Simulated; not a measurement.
# Bands by layer and vacuum level of the (110) face of bcc Cs (4-atom slab), part 2 of 3

Wanted: the bands by layer, the work function or ionisation potential, and valence spectra of the (110) face of bcc Cs (4-atom slab).

DFT, r2SCAN, plane-wave PAW, default files, scalar-relativistic.

So far, work function, upper face (eV): step 3 (relaxing the atoms) 2.06.

## Step 4: Bands by layer (continued)

A(k,E), total over k along the path and E. Zero: Fermi level.

Values in eV⁻¹, 12 rows by 16 columns, each cell a mean:
```
5.20 6.38 4.03 2.52 2.46 3.67 4.91 4.87 3.90 4.57 5.49 4.40 2.64 2.41 3.10 4.81
3.37 2.71 2.05 1.41 1.39 2.01 3.90 3.32 2.44 2.85 3.59 2.27 1.50 1.32 1.76 3.38
0.43 0.58 2.00 1.72 1.71 2.11 1.16 1.44 2.04 1.50 0.64 1.95 1.77 1.70 1.99 1.52
0.15 0.16 0.84 2.04 2.06 1.04 0.22 0.23 0.32 0.24 0.17 0.62 1.94 2.08 1.49 0.28
0.08 0.08 0.15 0.57 0.59 0.18 0.10 0.10 0.11 0.10 0.08 0.13 0.44 0.71 0.25 0.10
0.05 0.05 0.07 0.12 0.12 0.08 0.06 0.06 0.06 0.05 0.05 0.06 0.11 0.13 0.09 0.06
0.03 0.03 0.04 0.06 0.06 0.04 0.04 0.04 0.04 0.04 0.03 0.04 0.05 0.06 0.05 0.04
0.02 0.02 0.03 0.04 0.04 0.03 0.03 0.03 0.03 0.03 0.02 0.03 0.03 0.04 0.03 0.03
0.02 0.02 0.02 0.02 0.02 0.02 0.02 0.02 0.02 0.02 0.02 0.02 0.02 0.03 0.02 0.02
0.01 0.01 0.02 0.02 0.02 0.02 0.02 0.02 0.02 0.01 0.01 0.02 0.02 0.02 0.02 0.02
0.01 0.01 0.01 0.01 0.01 0.01 0.01 0.01 0.01 0.01 0.01 0.01 0.01 0.01 0.01 0.01
0.01 0.01 0.01 0.01 0.01 0.01 0.01 0.01 0.01 0.01 0.01 0.01 0.01 0.01 0.01 0.01
```
Columns: k along the path (Å⁻¹) from 0 to 3.9 (not evenly spaced); rows upwards: E (eV) from -7.7 to 1.29.

A(k,E), top over k along the path and E. Zero: Fermi level.

Ten even steps from '_' (0.00 eV⁻¹) to '@' (1.80 eV⁻¹), each cell a mean:
```
++++##@@##==------==**%%@@%%##**++**%%@@%%##++--------++##%%
@@@@@@++==--======--==########++++++##%%##==----====----**##
++======--::......::--==**++==------==++++--::........::==**
......----::::..::::--========----==--..----::::....::::--==
______..----::::::----::....::----::..__..----::::::::----..
________..----------::____________________..------------..__
__________..------::________________________..--------..____
____________..::..____________________________..::....______
____________________________________________________________
____________________________________________________________
____________________________________________________________
____________________________________________________________
____________________________________________________________
____________________________________________________________
____________________________________________________________
____________________________________________________________
____________________________________________________________
____________________________________________________________
____________________________________________________________
____________________________________________________________
____________________________________________________________
____________________________________________________________
```
Columns: k along the path (Å⁻¹) from 0 to 3.9 (not evenly spaced); rows upwards: E (eV) from -7.7 to 1.29.

A(k,E), middle over k along the path and E. Zero: Fermi level.

Values in eV⁻¹, 12 rows by 16 columns, each cell a mean:
```
0.70 0.98 0.46 0.22 0.22 0.39 0.54 0.51 0.39 0.46 0.68 0.51 0.24 0.21 0.31 0.53
0.46 0.39 0.23 0.11 0.11 0.20 0.52 0.46 0.32 0.40 0.54 0.27 0.11 0.10 0.15 0.45
0.06 0.09 0.25 0.19 0.18 0.26 0.18 0.22 0.27 0.22 0.10 0.25 0.20 0.17 0.24 0.22
0.02 0.02 0.12 0.22 0.22 0.15 0.03 0.03 0.05 0.03 0.02 0.09 0.23 0.22 0.20 0.04
0.01 0.01 0.02 0.09 0.09 0.02 0.01 0.01 0.01 0.01 0.01 0.02 0.07 0.11 0.04 0.01
0.01 0.01 0.01 0.01 0.01 0.01 0.01 0.01 0.01 0.01 0.01 0.01 0.01 0.02 0.01 0.01
0.00 0.00 0.01 0.01 0.01 0.01 0.00 0.00 0.00 0.00 0.00 0.01 0.01 0.01 0.01 0.00
0.00 0.00 0.00 0.00 0.00 0.00 0.00 0.00 0.00 0.00 0.00 0.00 0.00 0.00 0.00 0.00
0.00 0.00 0.00 0.00 0.00 0.00 0.00 0.00 0.00 0.00 0.00 0.00 0.00 0.00 0.00 0.00
0.00 0.00 0.00 0.00 0.00 0.00 0.00 0.00 0.00 0.00 0.00 0.00 0.00 0.00 0.00 0.00
0.00 0.00 0.00 0.00 0.00 0.00 0.00 0.00 0.00 0.00 0.00 0.00 0.00 0.00 0.00 0.00
0.00 0.00 0.00 0.00 0.00 0.00 0.00 0.00 0.00 0.00 0.00 0.00 0.00 0.00 0.00 0.00
```
Columns: k along the path (Å⁻¹) from 0 to 3.9 (not evenly spaced); rows upwards: E (eV) from -7.7 to 1.29.

Peaks of A(k,E) at the labelled points: for each region the eleven nearest the zero at most, each over 6 % of that point's highest, and the highest may be left out; weight and spread sum the levels within three half widths or 0.3 eV, so near peaks share levels. Peaks of the spectral function:

| point | weight on | E (eV) | A (1/eV) | weight near the peak | rms spread of levels (eV) |
| --- | --- | --- | --- | --- | --- |
| (½,0) | total | 0.66 | 8.66 | 7 | 0.182 |
| (½,0) | top | 0.66 | 1.949 | 1.555 | 0.166 |
| (½,0) | middle | 0.68 | 1.238 | 1.015 | 0.198 |
| Γ | total | -1.64 | 2.271 | 2 | 0.156 |
| Γ | total | -1.4 | 2.408 | 3 | 0.325 |
| Γ | total | -0.9 | 2.172 | 3 | 0.439 |
| Γ | total | -0.3 | 2.021 | 2 | 0.297 |
| Γ | total | 0.86 | 2.664 | 3 | 0.294 |
| Γ | total | 1.3 | 2.478 | 4 | 0.432 |
| Γ | top | -1.38 | 0.754 | 0.846 | 0.302 |
| Γ | top | -0.9 | 0.669 | 0.881 | 0.412 |
| Γ | top | -0.3 | 0.446 | 0.519 | 0.289 |
| Γ | top | 0.86 | 0.812 | 0.837 | 0.275 |
| Γ | top | 1.3 | 0.6 | 1.003 | 0.453 |
| Γ | middle | -1.68 | 0.353 | 0.213 | 0.057 |
| Γ | middle | -0.9 | 0.31 | 0.221 | 0.253 |
| Γ | middle | -0.32 | 0.115 | 0.213 | 0.233 |
| Γ | middle | 0.62 | 0.213 | 0.138 | 0.128 |
| Γ | middle | 1.3 | 0.294 | 0.371 | 0.363 |
| (0,½) | total | 0.14 | 6.077 | 4 | 0.073 |
| (0,½) | total | 1.02 | 5.771 | 6 | 0.224 |
| (0,½) | top | 0.18 | 1.521 | 0.926 | 0.065 |
| (0,½) | top | 1.02 | 1.877 | 1.905 | 0.218 |
| (0,½) | middle | 0.06 | 0.93 | 0.56 | 0.024 |
| (0,½) | middle | 0.86 | 0.722 | 0.604 | 0.19 |
| (½,½) | total | 0.14 | 6.077 | 4 | 0.073 |
| (½,½) | total | 1.02 | 5.771 | 6 | 0.224 |
| (½,½) | top | 0.18 | 1.521 | 0.926 | 0.065 |
| (½,½) | top | 1.02 | 1.877 | 1.905 | 0.218 |
| (½,½) | middle | 0.06 | 0.93 | 0.56 | 0.024 |
| (½,½) | middle | 0.86 | 0.722 | 0.604 | 0.19 |
| (½,−½) | total | 0.14 | 6.077 | 4 | 0.073 |
| (½,−½) | total | 1.02 | 5.771 | 6 | 0.224 |
| (½,−½) | top | 0.18 | 1.521 | 0.926 | 0.065 |
| (½,−½) | top | 1.02 | 1.877 | 1.905 | 0.218 |
| (½,−½) | middle | 0.06 | 0.93 | 0.56 | 0.024 |
| (½,−½) | middle | 0.86 | 0.722 | 0.604 | 0.19 |

The DOS has structure finer than the step of the table below, so its rows give means over 2 eV, whole bins alone (the curve runs from -27.0 to 1.02 eV). Peaks (eV: height): total -24.9: 18.1, -11.4: 53.9; Cs 5p -11.4: 53.7; Cs 6s 0.1: 4.19; Cs 6p* 0.9: 11.6; Cs 5s -24.9: 18.1.

* holds the states left over by the projection beside any projected weight of its own. DOS against E, zero at the Fermi level; means over each step; values in states/eV/cell:

| E (eV) | total | Cs 5p | Cs 6s | Cs 6p* | Cs 5s |
| --- | --- | --- | --- | --- | --- |
| -24 | 3.01 | 0 | 0.01000 | 0 | 3.00 |
| -22 | 0 | 0 | 0 | 0 | 0 |
| -20 | 0 | 0 | 0 | 0 | 0 |
| -18 | 0 | 0 | 0 | 0 | 0 |
| -16 | 0 | 0 | 0 | 0 | 0 |
| -14 | 0 | 0 | 0 | 0 | 0 |
| -12 | 11.7 | 11.7 | 0.0393 | 5.3e-4 | 0 |
| -10 | 0.287 | 0.286 | 7.5e-4 | 0 | 0 |
| -8 | 0 | 0 | 0 | 0 | 0 |
| -6 | 0 | 0 | 0 | 0 | 0 |
| -4 | 0 | 0 | 0 | 0 | 0 |
| -2 | 0.434 | 0 | 0.425 | 0.00851 | 0 |
| 0 | 5.34 | 0 | 2.76 | 2.58 | 0 |

Sums over each group's atoms; a table of it gives point samples, which can step over narrow peaks. The DOS of the group by E, zero at the Fermi level; 7 of 12 lines; values in states/eV:

| E (eV) | layer 1: Cs 5p | other layers: Cs 5p | layer 2: Cs 5p | layer 3: Cs 5p | layer 2: Cs 6s | layer 3: Cs 6s | layer 1: Cs 6s |
| --- | --- | --- | --- | --- | --- | --- | --- |
| -26 | 0 | 0 | 0 | 0 | 0 | 0 | 0 |
| -25 | 1.5e-4 | 1.5e-4 | 3.8e-5 | 3.8e-5 | 0.00909 | 0.00909 | 0.0112 |
| -24 | 0 | 0 | 0 | 0 | 0 | 0 | 0 |
| -23 | 0 | 0 | 0 | 0 | 0 | 0 | 0 |
| -22 | 0 | 0 | 0 | 0 | 0 | 0 | 0 |
| -21 | 0 | 0 | 0 | 0 | 0 | 0 | 0 |
| -20 | 0 | 0 | 0 | 0 | 0 | 0 | 0 |
| -19 | 0 | 0 | 0 | 0 | 0 | 0 | 0 |
| -18 | 0 | 0 | 0 | 0 | 0 | 0 | 0 |
| -17 | 0 | 0 | 0 | 0 | 0 | 0 | 0 |
| -16 | 0 | 0 | 0 | 0 | 0 | 0 | 0 |
| -15 | 0 | 0 | 0 | 0 | 0 | 0 | 0 |
| -14 | 0 | 0 | 0 | 0 | 0 | 0 | 0 |
| -13 | 0 | 0 | 0 | 0 | 0 | 0 | 0 |
| -12 | 0.00505 | 0.00505 | 3.7e-5 | 3.7e-5 | 4.1e-6 | 4.1e-6 | 6.6e-6 |
| -11 | 0.0108 | 0.0108 | 1.23 | 1.23 | 0.0152 | 0.0152 | 0.00487 |
| -10 | 0 | 0 | 0 | 0 | 0 | 0 | 0 |
| -9 | 0 | 0 | 0 | 0 | 0 | 0 | 0 |
| -8 | 0 | 0 | 0 | 0 | 0 | 0 | 0 |
| -7 | 0 | 0 | 0 | 0 | 0 | 0 | 0 |
| -6 | 0 | 0 | 0 | 0 | 0 | 0 | 0 |
| -5 | 0 | 0 | 0 | 0 | 0 | 0 | 0 |
| -4 | 0 | 0 | 0 | 0 | 0 | 0 | 0 |
| -3 | 0 | 0 | 0 | 0 | 0 | 0 | 0 |
| -2 | 0 | 0 | 0 | 0 | 0.00400 | 0.00400 | 0.00167 |
| -1 | 0 | 0 | 0 | 0 | 0.453 | 0.453 | 0.488 |
| 0 | 0 | 0 | 0 | 0 | 1.08 | 1.08 | 0.940 |

This run's widths, added to any smearing of the DOS itself: Gaussian 0.45 eV, Lorentzian 0.05 eV plus 0.08 an eV of depth. Intensity against binding energy, zero at the Fermi level; values in % of the maximum within 13 eV:

| binding energy (eV) | 21.2 eV | 60 eV | 1486.7 eV | 2984.3 eV | 9251.7 eV |
| --- | --- | --- | --- | --- | --- |
| 0 | 0.506 | 1.29 | 1.22 | 1.33 | 1.95 |
| 2 | 0.320 | 0.409 | 0.425 | 0.438 | 0.509 |
| 4 | 0.499 | 0.539 | 0.561 | 0.567 | 0.601 |
| 6 | 0.965 | 0.989 | 1.02 | 1.03 | 1.07 |
| 8 | 2.59 | 2.46 | 2.53 | 2.54 | 2.59 |
| 10 | 19.0 | 14.3 | 15.1 | 15.1 | 15.2 |
| 12 | - | 48.4 | 45.6 | 45.5 | 45.5 |
| 14 | - | 4.02 | 3.99 | 4.00 | 4.11 |
| 16 | - | 1.44 | 1.52 | 1.55 | 1.72 |
| 18 | - | 0.895 | 1.06 | 1.11 | 1.40 |
| 20 | - | 0.900 | 1.23 | 1.33 | 1.90 |
| 22 | - | 1.66 | 2.58 | 2.84 | 4.37 |
| 24 | - | 7.42 | 12.2 | 13.6 | 21.5 |
| 26 | - | 6.33 | 9.79 | 10.9 | 17.1 |

Maxima picked by a test of local sharpness, so broad peaks and shoulders can be missing; peaks within 0.45 eV of a curve's cut are left out. Valence peaks, by row:

| photon energy (eV) | binding energy (eV) | height (% of the maximum within 13 eV) | main shell | its share (%) |
| --- | --- | --- | --- | --- |
| 60 | 24.9 | 12.33 | Cs 5s | 98.75 |
| 60 | 11.35 | 100 | Cs 5p | 99.9 |
| 1487 | 24.9 | 19.76 | Cs 5s | 99.23 |
| 1487 | 11.3 | 100 | Cs 5p | 99.86 |
| 2984 | 24.9 | 21.98 | Cs 5s | 99.3 |
| 2984 | 11.3 | 100 | Cs 5p | 99.85 |
| 9252 | 24.9 | 34.73 | Cs 5s | 99.55 |
| 9252 | 11.3 | 100 | Cs 5p | 99.76 |

From the Fermi level. Table of planar mean, electrostatic potential by z:

z (Å), planar mean, electrostatic potential (eV) and a bar from the least value:
```
      0.0       2.06 ##############################
      0.5       2.06 ##############################
      1.0       2.06 ##############################
      1.5       2.06 ##############################
      2.0       2.05 ##############################
      2.5       2.04 ##############################
      3.0       2.01 ##############################
      3.5       1.95 #############################
      4.0       1.84 #############################
      4.5       1.62 ############################
      5.0       1.23 ##########################
      5.5       0.44 ######################
      6.0      -1.76 ###########
      6.5      -3.74 #
      7.0      -3.93 
      7.5      -2.45 ########
      8.0       0.29 #####################
      8.5       1.47 ###########################
      9.0       1.80 #############################
      9.5       1.59 ############################
     10.0       0.70 #######################
     10.5      -1.76 ###########
     11.0      -3.68 ##
     11.5      -3.80 #
     12.0      -2.19 #########
     12.5       0.46 ######################
     13.0       1.44 ###########################
     13.5       1.66 ############################
     14.0       1.28 ##########################
     14.5      -0.08 ###################
     15.0      -2.81 ######
     15.5      -3.92 #
     16.0      -3.38 ###
     16.5      -0.97 ###############
     17.0       1.02 #########################
     17.5       1.70 ############################
     18.0       1.77 #############################
     18.5       1.27 ##########################
     19.0      -0.32 ##################
     19.5      -3.03 #####
     20.0      -4.03 
     20.5      -3.42 ###
     21.0      -1.01 ###############
     21.5       0.72 #######################
     22.0       1.36 ###########################
     22.5       1.69 ############################
     23.0       1.87 #############################
     23.5       1.97 ##############################
     24.0       2.02 ##############################
     24.5       2.04 ##############################
     25.0       2.06 ##############################
     25.5       2.06 ##############################
     26.0       2.06 ##############################
     26.5       2.06 ##############################
```

Sums over each group's atoms; left-over states aren't shared out by site. Site centres, by row:

| group | element | shell | occupied states | centre of occupied part (eV) | centre up to the window's top (eV) |
| --- | --- | --- | --- | --- | --- |
| layer 1 | Cs | 5s | 1.994 | -24.99 | -24.99 |
| layer 1 | Cs | 6s | 0.9598 | -0.9401 | -0.4096 |
| layer 1 | Cs | 5p | 5.983 | -11.43 | -11.43 |
| layer 2 | Cs | 5s | 1.992 | -24.77 | -24.77 |
| layer 2 | Cs | 6s | 0.9766 | -1.077 | -0.5038 |
| layer 2 | Cs | 5p | 5.977 | -11.22 | -11.22 |
| layer 3 | Cs | 5s | 1.992 | -24.77 | -24.77 |
| layer 3 | Cs | 6s | 0.9766 | -1.077 | -0.5038 |
| layer 3 | Cs | 5p | 5.977 | -11.22 | -11.22 |
| other layers | Cs | 5s | 1.994 | -24.99 | -24.99 |
| other layers | Cs | 6s | 0.9598 | -0.9401 | -0.4096 |
| other layers | Cs | 5p | 5.983 | -11.43 | -11.43 |

The spectra weight each projected shell by its atomic cross section (Dirac–Hartree–Slater) and angular factor, for unpolarised light with the analyser at 54.7° from the beam. Broadening, on top of any smearing of the DOS itself: a Gaussian of 0.45 eV and a Lorentzian of 0.05 eV plus 0.08 times the binding energy (full widths), Fermi edge at 300 K. Each atom is damped by exp[−depth/(λ cos θ)], θ = 0° from the normal, λ from the universal curve. Curves are cut 10 eV under the photon energy, above any shell that the free atom's threshold puts out of reach, or at the lower edge of the window: 11.2 eV at 21.2 eV, 27 eV at 60 eV, 27 eV at 1486.7 eV, 27 eV at 2984.3 eV and 27 eV at 9251.7 eV. A star in tables and legends marks shells that hold the states left over by the projection (0.5 % of the filled ones), a stand-in for orbitals that the files don't project on. Dipole terms alone, which is rough above 3 keV; no background, satellites or final-state effects.

Share of each shell in the spectrum's area (%), by photon energy:

| shell | 21.2 eV | 60 eV | 1486.7 eV | 2984.3 eV | 9251.7 eV |
| --- | --- | --- | --- | --- | --- |
| Cs 5s | 0.0 | 17.6 | 25.5 | 27.6 | 37.5 |
| Cs 5p | 99.7 | 81.4 | 73.6 | 71.5 | 61.3 |

Regions along c: top from 17.7 to 23.9 Å, middle from 12.4 to 14.5 Å. The middle region lies between layers and holds no atom.

States with weight above 0.08 nearest the zero at (½,0) of the zone, within the window kept, -1.7 to 1.3 eV (levels that the program groups as degenerate share a row):

| E (eV) | weight, total | weight, top | weight, middle |
| --- | --- | --- | --- |
| 0.20 | 1.00 | 0.16 | 0.18 |
| 0.46 | 1.00 | 0.39 | 0.01 |
| 0.63 | 1.00 | 0.14 | 0.34 |
| 0.66 | 1.00 | 0.34 | 0.07 |
| 0.67 | 1.00 | 0.11 | 0.13 |
| 0.70 | 1.00 | 0.27 | 0.01 |
| 0.79 | 1.00 | 0.14 | 0.28 |

States with weight above 0.08 nearest the zero at Γ of the zone, within the window kept, -1.7 to 1.3 eV (levels that the program groups as degenerate share a row):

| E (eV) | weight, total | weight, top | weight, middle |
| --- | --- | --- | --- |
| -1.69 | 1.00 | 0.16 | 0.21 |
| -1.38 | 1.00 | 0.36 | 0.01 |
| -0.90 | 1.00 | 0.32 | 0.17 |
| -0.30 | 1.00 | 0.20 | 0.04 |
| 0.59 | 1.00 | 0.29 | 0.10 |
| 0.88 | 1.00 | 0.33 | 0.04 |
| 1.31 | 1.00 | 0.21 | 0.15 |

States with weight above 0.08 nearest the zero at (0,½) of the zone, within the window kept, -1.7 to 1.3 eV (levels that the program groups as degenerate share a row):

| E (eV) | weight, total | weight, top | weight, middle |
| --- | --- | --- | --- |
| 0.05 | 2.00 | 0.25 | 0.55 |
| 0.20 | 2.00 | 0.68 | 0.01 |
| 0.82 | 2.00 | 0.67 | 0.32 |
| 1.06 | 2.00 | 0.68 | 0.20 |

States with weight above 0.08 nearest the zero at (½,½) of the zone, within the window kept, -1.7 to 1.3 eV (levels that the program groups as degenerate share a row):

| E (eV) | weight, total | weight, top | weight, middle |
| --- | --- | --- | --- |
| 0.05 | 2.00 | 0.25 | 0.55 |
| 0.20 | 2.00 | 0.68 | 0.01 |
| 0.82 | 2.00 | 0.67 | 0.32 |
| 1.06 | 2.00 | 0.68 | 0.20 |

The largest force component on a free atom is 0.002 eV/Å, so the atoms are at rest for these settings too. At the Fermi level the DOS is 4.73 states/eV a cell.

Run time: 1.9 min on 2 threads of Arm Neoverse V2, shared host (SCF, states at listed k-points, fields at the nuclei and DOS, r2SCAN, Cs, 4 atoms, k-mesh 12×12×1, cutoff 500 eV).

(Continued in part 3 of 3.)

[Logs are printed without paths, hosts, clocks, repeated set-up lines and the standing remarks that a program may print on its own settings, such as how far it seeks lower states.]

[Hosts, paths, dates, database ids (printed as entryN), source tags and the programs' standing remarks are cut or masked in the printed files.]

[Maps of the electrostatic potential energy from the program leave out the sawtooth potential of an applied field or a dipole correction, so their vacuum need not be flat; work functions include it.]
